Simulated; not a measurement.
# Angle-resolved view of monolayer MgCr2S4

How far below the vacuum do the levels of monolayer MgCr2S4 lie, and where along the normal do they sit?

Method: DFT, LDA, plane-wave PAW, default files, scalar-relativistic.

## (1) The starting structure

The structure is trigonal, space group P-3m1 (No. 164). The conventional cell has a = 3.508 Å, b = 3.508 Å, c = 12.079 Å, α = 90.00°, β = 90.00°, γ = 120.00°. Cr has 6 S at 2.35 to 2.55 Å nearest. S has 3 Cr at 2.55 Å and 3 Mg at 2.57 Å nearest. S has 3 Cr at 2.35 Å nearest. Nearest to Mg lie 6 S at 2.57 Å. Farther neighbours and most contacts between anions are not listed.

## (2) The crystal that the slab is cut from

The crystal itself, as given and without relaxation, is the reference for what the surface changes.

Contents of input.yaml:

```yaml
crystal:
  lattice:
    - [3.5081081598, 0.0, 0.0]
    - [-1.7540540799, 3.0381107856, 0.0]
    - [0.0, 0.0, 12.0789360002]
  atoms:
    - { symbol: Cr, position: [0.0, 0.0, 0.240308], spin: 3.0 }
    - { symbol: Cr, position: [0.0, 0.0, 0.759692], spin: 3.0 }
    - { symbol: S, position: [0.6666666667, 0.3333333333, 0.368885] }
    - { symbol: S, position: [0.6666666667, 0.3333333333, 0.858397] }
    - { symbol: S, position: [0.3333333333, 0.6666666667, 0.631115] }
    - { symbol: S, position: [0.3333333333, 0.6666666667, 0.141603] }
    - { symbol: Mg, position: [0.0, 0.0, 0.5] }
magnetization:
  spin_polarized: true
kpoints:
  mp_grid: { grid: [12, 12, 4] }
scf:
  occupations: { method: fermi_dirac, width: 0.02 }
  n_extra_bands: 12
hamiltonian:
  xc: lda
  pseudopotentials: { kind: paw }
output:
  forces: true
  stress: true
  efg: { contact_densities: true }
  dos:
    projected: true
    de: 0.05
    e_range: [-30, 12]
    nscf_kmesh: { grid: [12, 12, 4] }
```

Command:

```
> dft run input.yaml --threads 4 --pin off --max-ram 8192MiB --backend cpu --events-out ev --progress --plain --runs-dir out
```

Numbers of over 12 decimals in the logs are rounded to 6 here.

Log:

```text
scf.n_extra_bands = 12 over 31 filled bands (N_el = 62.0): the run solves 43 bands
Engine: dft, aarch64-unknown-linux-gnu
Pseudopotentials: kind: paw
Pseudopotential: Cr, paw, valence charge 14, recommended cutoff 420 eV (normal), Cr.paw
Pseudopotential: S, paw, valence charge 6, recommended cutoff 420 eV (normal), S.paw
Pseudopotential: Mg, paw, valence charge 10, recommended cutoff 420 eV (normal), Mg.paw
Functional definition: SPW92
  exchange = slater_x
  correlation = pw_c
Crystal: 7 atoms, lattice volume = 128.738 Å³
Basis set: ecut = 420 eV, 2507 PW (Γ)
Bands: 43, of which v1, the nominal top of the filled ones, is band 31 counted from 1 (30 counted from 0)
Symmetry: 12 space group operations
Space group: P-3m1 (ITA 164), of the structure as read, at distance tolerance 5.0e-5 Å
Magnetic group: BNS 164.85 (UNI 1315), of the structure as read, at distance tolerance 5.0e-5 Å
k-points: 69 of 576
Non-local potential: Cr, projectors of the file, l = 0: 3, l = 1: 2, l = 2: 3, l = 3: 1
Non-local potential: S, projectors of the file, l = 0: 2, l = 1: 2, l = 2: 2
Non-local potential: Mg, projectors of the file, l = 0: 3, l = 1: 2, l = 2: 1
PAW form: soft (Blöchl's): semilocal exchange-correlation on the pseudo side does not see the compensation charge
PAW frozen core: Cr, regenerated for the run's functional, and the local potential with it (the file was generated under x = pbe(κ = 0.804, μ = 0.219515), c = pbe(β = 0.066725))
PAW frozen core: S, regenerated for the run's functional, and the local potential with it (the file was generated under x = pbe(κ = 0.804, μ = 0.219515), c = pbe(β = 0.066725))
PAW frozen core: Mg, regenerated for the run's functional, and the local potential with it (the file was generated under x = pbe(κ = 0.804, μ = 0.219515), c = pbe(β = 0.066725))
PAW one-centre angular grid: Cr, 590 points (default); XC on 64 Gauss nodes
PAW one-centre angular grid: S, 110 points (default); XC on 64 Gauss nodes
PAW one-centre angular grid: Mg, 110 points (default); XC on 64 Gauss nodes
Initial density: superposition of atomic densities (chi_scale 0.1, normalization cell, long waves 31 % of neutral atoms (reshape's long-wave potential 1.31 eV rms, cloud 2.46 Å wide))
Starting moments: Σ|m| = 6 μB on 2 of 7 sites
Initial wavefunctions: pseudopotential atomic-orbital guess
Functional: x = slater, c = lda
SCF iter   1: F=—  HF=-12032.647865 eV  |F-HF|=—  |Δ(HF+E_count)|=         —  Δρ=2.88e-2 (↑2.49e-2 ↓2.88e-2)  dr2=6.88e0  dr2_m=3.14e-1  M=6.000 μB ∫|m|=6.342 μB  β_m=0.30  ethr=3.10e-3  ⟨swp⟩=7.8  Hψ=27386  notcnv=0
Mixer restart at iter 1: flushing history
preconditioner: auto → Resta (q_TF=auto, 2.415 Å⁻¹)  ε∞=6.8  [insulator: Δε(μ)=0.152 eV  Ē_g=8.397 eV  σ=0.020 eV  W_gap=0.95  n_scr=38 (ndim 8)  ℏωp=20.2 eV  f_vac=0.036  D(μ)=0.06/eV (n_scr^D=0)  ε∞_Penn≈6.8]
spin=Collinear: Resta preconditioning applied to the charge; magnetization (m = ρ↑ − ρ↓) channel mixes plain (no charge-response kernel on spin).
SCF iter   2: F=—  HF=-12031.714311 eV  |F-HF|=—  |Δ(HF+E_count)|=   9.34e-1  Δρ=2.06e-2 (↑1.88e-2 ↓2.06e-2)  dr2=2.22e0  dr2_m=2.36e-1  M=6.000 μB ∫|m|=6.396 μB  β_m=0.56  ethr=3.10e-3  ⟨swp⟩=2.4  Hψ=8692  notcnv=0  defer=559
SCF iter   3: F=—  HF=-12031.183241 eV  |F-HF|=—  |Δ(HF+E_count)|=   5.31e-1  Δρ=5.90e-3 (↑4.98e-3 ↓5.90e-3)  dr2=8.30e-2  dr2_m=1.94e-2  M=6.000 μB ∫|m|=6.499 μB  β_m=0.67  ethr=3.10e-3  ⟨swp⟩=2.3  Hψ=8617  notcnv=0  defer=559
SCF iter   4: F=—  HF=-12031.163214 eV  |F-HF|=—  |Δ(HF+E_count)|=         —  Δρ=2.55e-3 (↑2.55e-3 ↓1.01e-3)  dr2=1.27e-2  dr2_m=2.16e-3  M=6.000 μB ∫|m|=6.560 μB  β_m=0.67  ethr=1.34e-4  ⟨swp⟩=2.4  Hψ=10041  notcnv=0  defer=576
SCF iter   5: F=—  HF=-12031.162445 eV  |F-HF|=—  |Δ(HF+E_count)|=   7.70e-4  Δρ=6.87e-4 (↑6.87e-4 ↓4.74e-4)  dr2=2.27e-3  dr2_m=8.11e-5  M=6.000 μB ∫|m|=6.557 μB  β_m=0.72  ethr=2.05e-5  ⟨swp⟩=2.2  Hψ=9741  notcnv=0  defer=576
SCF iter   6: F=—  HF=-12031.162609 eV  |F-HF|=—  |Δ(HF+E_count)|=   1.64e-4  Δρ=4.60e-4 (↑4.60e-4 ↓2.74e-4)  dr2=1.30e-3  dr2_m=2.29e-5  M=6.000 μB ∫|m|=6.560 μB  β_m=0.76  ethr=3.66e-6  ⟨swp⟩=2.1  Hψ=9965  notcnv=0  defer=576
SCF iter   7: F=—  HF=-12031.162709 eV  |F-HF|=—  |Δ(HF+E_count)|=   1.00e-4  Δρ=1.74e-4 (↑1.74e-4 ↓7.46e-5)  dr2=6.56e-5  dr2_m=1.08e-5  M=6.000 μB ∫|m|=6.558 μB  β_m=0.88  ethr=2.09e-6  ⟨swp⟩=2.1  Hψ=8385  notcnv=0  defer=576
SCF iter   8: F=—  HF=-12031.162718 eV  |F-HF|=—  |Δ(HF+E_count)|=   8.76e-6  Δρ=5.79e-5 (↑5.79e-5 ↓3.23e-5)  dr2=1.26e-5  dr2_m=2.46e-7  M=6.000 μB ∫|m|=6.558 μB  β_m=0.94  ethr=1.06e-7  ⟨swp⟩=2.0  Hψ=7642  notcnv=0  defer=576
SCF iter   9: F=—  HF=-12031.162720 eV  |F-HF|=—  |Δ(HF+E_count)|=   2.10e-6  Δρ=9.14e-6 (↑9.14e-6 ↓8.05e-6)  dr2=4.79e-7  dr2_m=2.46e-9  M=6.000 μB ∫|m|=6.558 μB  β_m=0.95  ethr=2.04e-8  ⟨swp⟩=2.4  Hψ=9474  notcnv=0  defer=576
SCF iter  10: F=—  HF=-12031.162720 eV  |F-HF|=—  |Δ(HF+E_count)|=   3.22e-8  Δρ=6.15e-6 (↑6.15e-6 ↓3.37e-6)  dr2=1.35e-7  dr2_m=3.54e-9  M=6.000 μB ∫|m|=6.558 μB  β_m=0.97  ethr=7.73e-10  ⟨swp⟩=2.0  Hψ=10203  notcnv=0  defer=576
SCF iter  11: F=—  HF=-12031.162720 eV  |F-HF|=—  |Δ(HF+E_count)|=   2.64e-8  Δρ=2.24e-6 (↑2.24e-6 ↓1.29e-6)  dr2=1.76e-8  dr2_m=4.11e-10  M=6.000 μB ∫|m|=6.558 μB  β_m=0.99  ethr=2.18e-10  ⟨swp⟩=2.2  Hψ=9515  notcnv=0  defer=576
SCF iter  12: F=-12031.162720 eV  HF=-12031.162720 eV  |F-HF|=1.95e-10  |Δ(HF+E_count)|=  5.42e-10  Δρ=3.26e-7 (↑3.26e-7 ↓2.31e-7)  dr2=6.73e-10  dr2_m=1.03e-11  M=6.000 μB ∫|m|=6.558 μB  ethr=2.84e-11  ⟨swp⟩=10.2  Hψ=24692  notcnv=0
SCF 1 converged in 12 iterations: F = -12031.162720 eV  dr2 = 6.73e-10
  greatest PAW one-centre occupation: 1.000 electrons in one spin orbital (limit 2), on the Cr atom at site 1 (counted from 0), in its partial waves of l = 0
NSCF: frozen V_eff on 69 k-points
SCF converged after 12 iterations
Magnetization: 6.0000 μB (34.0000 up, 28.0000 down)
Absolute magnetization: 6.5573 μB (∫|ρ↑−ρ↓|, with the PAW one-centre terms)
Spin contamination: 0.1411 ħ² per cell (⟨S²⟩ above its minimum at these occupations)
Per-site moments (μB) at R_I (Å): [(2.647013, 0.969484), (2.647013, 0.969484), (0.024994, 1.052830), (-0.081918, 0.969484), (0.024994, 1.052830), (-0.081918, 0.969484), (0.00794147, 1.060572)]
Free energy (F): -12031.162720 eV
Harris-Foulkes:  -12031.162720 eV  (|F-HF|=1.95e-10)
Internal energy: -12031.162720 eV  (E = F + TS)
E sigma→0 (E₀):  -12031.162720 eV
Entropy (-TS):   -0.000000 eV (-0.000 meV/atom)
Fermi energy:    8.177509 eV
--- Per-component energies (eV) ---
  E_band       = -908.109298
  E_kinetic    = 1187.855680
  E_local      = -7108.433371  (includes V_loc(G=0)·N_el)
  E_nonlocal   = 386.159332
  E_hartree    = 2951.497212
  E_xc         = -688.796169
  E_vxc        = -741.112120  (∫ρ·V_xc dr)
  E_paw        = -4832.379292  (= ΣΔE_a)
  E_vpaw       = -535.575569  (= ΣTr[D̂ρ^β])
  E_aug_tail   = 0.000705  (compensation charges beyond the density's cutoff)
  E_ewald      = -3928.560336
  E_core_change = 1.493519  (= ΣΔE_core)
  E_smearing   = -0.000000  (= −TS)
  E_closure    = -0.000000  (closes the sum)
  Σ components = -12031.162720   (vs F -12031.162720, Δ=0.00e0)
--- Forces (eV/Å), atoms counted from 1 ---
  atom   1  Cr     0.00000000     0.00000000    -0.08723789
  atom   2  Cr     0.00000000    -0.00000000     0.08723789
  atom   3  S      0.00000000     0.00000000    -0.25825848
  atom   4  S      0.00000000    -0.00000000    -0.61328451
  atom   5  S     -0.00000000    -0.00000000     0.25825848
  atom   6  S     -0.00000000     0.00000000     0.61328451
  atom   7  Mg    -0.00000000     0.00000000     0.00000000
  max |Σ_I F_I| component: 6.48e-17 eV/Å
--- Stress (GPa, compression-positive) ---
       -6.967982       0.000000       0.000000
        0.000000      -6.967982      -0.000000
        0.000000      -0.000000      -6.642849
  P = ⅓ Tr σ = -6.8596 GPa (-68.596 kbar)
--- PAW observables at the nuclei: V_zz in 10²¹ V/m², potentials from the cell's mean, atoms counted from 1 ---
  atom   1  Cr V_zz =    -0.459936   η = 0.0000   by run symmetry: allowed
            electrostatic potential = -2855.883148 V   contact ρ = 75858.860277 e/Å³   contact ρ_s (e/Å³): all electrons -0.647949, valence +4.923760
  atom   2  Cr V_zz =    -0.459936   η = 0.0000   by run symmetry: allowed
            electrostatic potential = -2855.883148 V   contact ρ = 75858.860277 e/Å³   contact ρ_s (e/Å³): all electrons -0.647949, valence +4.923760
  atom   3  S  V_zz =    +2.178090   η = 0.0000   by run symmetry: allowed
            electrostatic potential = -1633.604586 V   contact ρ = 19601.751587 e/Å³   contact ρ_s (e/Å³): all electrons +0.384532, valence +0.386064
  atom   4  S  V_zz =    -3.620753   η = 0.0000   by run symmetry: allowed
            electrostatic potential = -1633.804835 V   contact ρ = 19606.427295 e/Å³   contact ρ_s (e/Å³): all electrons +0.041691, valence -0.024878
  atom   5  S  V_zz =    +2.178090   η = 0.0000   by run symmetry: allowed
            electrostatic potential = -1633.604586 V   contact ρ = 19601.751587 e/Å³   contact ρ_s (e/Å³): all electrons +0.384532, valence +0.386064
  atom   6  S  V_zz =    -3.620753   η = 0.0000   by run symmetry: allowed
            electrostatic potential = -1633.804835 V   contact ρ = 19606.427295 e/Å³   contact ρ_s (e/Å³): all electrons +0.041691, valence -0.024878
  atom   7  Mg V_zz =    -0.442939   η = 0.0000   by run symmetry: allowed
            electrostatic potential = -1100.774903 V   contact ρ = 7714.014027 e/Å³   contact ρ_s (e/Å³): all electrons +0.120172, valence +0.121426
--- Band table (eV; the first three rows and the last of 138) ---
  k-point 0 ↑: bands = [... 27 lower, 6.3520, 6.7302, 6.7302, 6.9076, 6.9076, 7.2111, 7.8166, 9.8069, ... 8 higher]
  k-point 1 ↑: bands = [... 27 lower, 6.3514, 6.7320, 6.7320, 6.9047, 6.9047, 7.2126, 7.7794, 9.8273, ... 8 higher]
  k-point 2 ↑: bands = [... 27 lower, 6.3507, 6.7339, 6.7339, 6.9016, 6.9016, 7.2141, 7.7452, 9.8646, ... 8 higher]
  k-point 68 ↓: bands = [... 27 lower, 5.7582, 9.1261, 9.1261, 9.2237, 9.2648, 9.5835, 9.5835, 10.2533, ... 8 higher]
```

The job ended after 21 s (4 threads of Arm Neoverse V2, shared host; peak memory 0.85 GiB; 79 s of CPU time).

In the SCF lines HF is the Harris–Foulkes energy and dr2 the Hartree energy of the density residual, in eV; the loop may stop once dr2 is under the threshold and the program's other checks hold. Hψ counts applications of the Hamiltonian.

This step gave:

```yaml
free_energy: -12031.1627 eV
fermi_energy: 8.178 eV
gap_by_band_count: 0.4970 eV
magnetization: 6.000 μB
absolute_magnetization: 6.557 μB
site_moments: 2.647, 2.647, 0.02499, -0.08192, 0.02499, -0.08192, 0.007941 μB
symmetry_operations: 12
pressure: -6.860 GPa
zero_of_energy: Fermi level
share_of_occupied_states_in_no_projected_shell: 0.0117 of the occupied states in the window
dos_at_the_fermi_level: 0 states/eV/cell
```

The DOS has structure finer than the step of the table below, so its rows give means over 1 eV, whole bins alone (the curve runs from -16.2 to 5.28 eV). Peaks (eV: height): total -12.4: 11.6, -3.9: 9.48, -1.1: 12.2, 1.1: 11.6; S 3p -5.1: 5.82, -3.9: 5.52, -3.3: 5.91, -2.9: 5.88; Cr 3d -1.1: 10.1, 1.1: 7.60, 1.3: 7.47, 1.6: 7.60; S 3s -13.1: 5.39, -12.4: 10.1; Cr 4s -14.1: 0.375, -5.1: 0.349, 3.9: 0.359, 4.4: 0.314.

* holds the states left over by the projection beside any projected weight of its own, shared among the starred shells. The DOS by E, zero at the Fermi level; means over each step; 7 of 8 lines; values in states/eV/cell:

```tsv
E (eV)	total	S 3p	Cr 3d	S 3s	Cr 4s	Cr 4p*	Mg 3s
-15	0.141	0.00149	2.4e-4	0.0809	0.0305	1.3e-4	0.0280
-14	1.67	0.0343	0.0198	1.20	0.287	0.00282	0.123
-13	4.48	0.0635	0.217	3.90	0.217	0.0101	0.0590
-12	1.71	0.0240	0.147	1.49	0.0363	0.00553	9.7e-4
-11	0	0	0	0	0	0	0
-10	0	0	0	0	0	0	0
-9	0	0	0	0	0	0	0
-8	0	0	0	0	0	0	0
-7	0.237	0.170	0.0233	0.00637	0.0113	0.00140	0.0241
-6	3.09	2.30	0.292	0.0877	0.132	0.0247	0.237
-5	4.59	3.56	0.642	0.119	0.163	0.0628	0.0239
-4	6.09	4.17	1.67	0.0520	0.0555	0.0780	0.0307
-3	6.95	4.93	1.73	0.0937	0.0486	0.0924	0.0209
-2	3.36	2.29	0.943	0.0467	0.0139	0.0404	0.00997
-1	5.48	1.34	3.95	0.0505	0.0470	0.0512	0.0174
0	1.23	0.310	0.754	0.0397	0.0187	0.0522	0.0265
1	7.90	1.77	5.51	0.167	0.0448	0.214	0.0954
2	3.61	0.707	2.48	0.0833	0.0448	0.142	0.0841
3	1.87	0.482	0.933	0.0541	0.0686	0.118	0.152
4	2.53	0.368	0.163	0.101	0.287	0.727	0.518
```

Recipe: projected DOS times atomic cross section and asymmetry factor (unpolarised light, 90° from the beam), occupied states only, Fermi edge at 77 K, a Lorentzian width of 0.2 eV growing by 0.08 eV per eV of binding energy, and a resolution of 0.15 eV. Curves are cut 10 eV under the photon energy, above any shell that the free atom's threshold puts out of reach, or at the lower edge of the window: 11.2 eV at 21.2 eV, 16.2 eV at 60 eV, 16.2 eV at 1486.7 eV and 16.2 eV at 8047.8 eV. Matrix elements of the solid and inelastic losses aren't modelled, nor non-dipole terms, which matter above 3 keV.

Share of each shell in the spectrum's area (%), by photon energy:

```tsv
shell	21.2 eV	60 eV	1486.7 eV	8047.8 eV
Cr 4s	0.1	0.2	1.7	3.8
Cr 3d	37.7	66.9	10.6	0.9
S 3s	0.0	10.5	54.5	84.8
S 3p	62.0	22.1	32.4	9.4
```

Cross sections used, in Mb an electron:

```tsv
shell	21.2 eV	60 eV	1486.7 eV	8047.8 eV
Cr 4s	0.055	0.030	2.0e-4	4.6e-6
Cr 3d	1.9	1.2	1.7e-4	1.7e-7
S 3s	-	0.19	9.8e-4	1.5e-5
S 3p	1.1	0.18	2.5e-4	8.4e-7
```

This run is spin-polarised, with a net moment of 6.00 μB a cell.

(Part 1 of 4 ends here.)

[Logs are printed without paths, hosts, clocks, repeated set-up lines and the standing remarks that a program may print on its own settings, such as how far it seeks lower states.]

[Hosts, paths, dates, database ids (printed as entryN), source tags and the programs' standing remarks are cut or masked in the printed files.]

[Maps of the electrostatic potential energy from the program leave out the sawtooth potential of an applied field or a dipole correction, so their vacuum need not be flat; work functions include it.]
